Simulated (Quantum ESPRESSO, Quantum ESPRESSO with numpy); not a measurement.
# HfO2: Seebeck coefficient, 900 K against p-type doping, fitted and tested on a withheld row

System: HfO2, 1 Hf and 2 O in the cell, space group Fm-3m. Cell as run: a = 3.617, b = 3.617, c = 3.617 Å, angles 60.0, 60.0, 60.0°, 3 atoms. From the study “Carriers in HfO2”.

Method: DFT LDA, scalar-relativistic, plane waves, PseudoDojo norm-conserving pseudopotentials (Quantum ESPRESSO 7.5). Settings shared by all rows: cutoff 84 Ry. Semilocal functionals usually give gaps that are too small, and light masses that are too light along with them. Spin–orbit coupling is left out, which can shift and split bands of the heavier elements.

Mean of the diagonal.

Computed values, one withheld:

| p-type doping (cm⁻³) | Seebeck coefficient, 900 K (μV/K) |
| --- | --- |
| 1.000e17 | 977.2 |
| 1.000e18 | 778.8 |
| 3.000e18 | 684.1 |
| 1.000e19 | ? |
| 3.000e19 | 486.0 |
| 1.000e20 | 383.0 |
| 3.000e20 | 290.3 |
| 1.000e21 | 193.5 |

**Question.** Choose a law, fit it, and give the withheld Seebeck coefficient, 900 K (p-type doping = 1.000e19 cm⁻³).

**Law.** For a non-degenerate semiconductor the Seebeck coefficient moves by (k/e) ln 10 = 198 μV/K for each decade of carriers, a straight line in log10 n. Only rows with |S| over 200 μV/K (a picked bound, near the onset of degeneracy) and past any maximum of |S| are used. In symbols, S = c0 + c1 log10 n, with Seebeck coefficient, 900 K in μV/K.

**Fit.** Least squares on 6 rows: the means are 18.9052 for log10 n and 599.9 for the value; the sums about the means are Sxx = 8.62863 and Sxy = -1706.05. So c1 = Sxy/Sxx = -197.719 and c0 = 599.9 − c1 × 18.9052 = 4337.82.

| p-type doping (cm⁻³) | log10 n | computed | fit | computed − fit |
| --- | --- | --- | --- | --- |
| 1.000e17 | 17 | 977.2 | 976.60 | 0.60 |
| 1.000e18 | 18 | 778.8 | 778.88 | -0.08 |
| 3.000e18 | 18.477 | 684.1 | 684.57 | -0.47 |
| 3.000e19 | 19.477 | 486.0 | 486.85 | -0.85 |
| 1.000e20 | 20 | 383.0 | 383.44 | -0.44 |
| 3.000e20 | 20.477 | 290.3 | 289.13 | 1.17 |

The slope is -198 μV/K a decade, 100 % of the non-degenerate 198.

**Prediction.** At p-type doping = 1.000e19 cm⁻³, log10 n = 19, so the law predicts 581.16 μV/K. The computed value is 580.5 μV/K, 0.66 below the prediction (0.1 % of it). The row lies between fitted rows, so this is an interpolation. The miss is about equal to the rms residual of the fit, 0.69.

Measured cost of this study's runs, whether or not they are used above (Quantum ESPRESSO's pw.x, LDA, HfO2, 3 atoms, cutoff 84 Ry), all on 4 MPI ranks of Intel Xeon 6975P-C (Granite Rapids), shared host:

| run | k-mesh | dense mesh | runs | wall time |
| --- | --- | --- | --- | --- |
| SCF | 6×6×6 | – | 1 | 4.7 s |
| SCF | 8×8×8 | – | 1 | 11 s |
| states at fixed density | 20×20×20 | 20×20×20 | 1 | 22 s |
| bands at fixed density | – | – | 3 | 4.6 to 26 s each |

Each time is that of one step. Some steps read the files of earlier runs, which need not all be listed here.

[Hosts, paths, dates, database ids (printed as entryN), source tags and the programs' standing remarks are cut or masked in the printed files.]
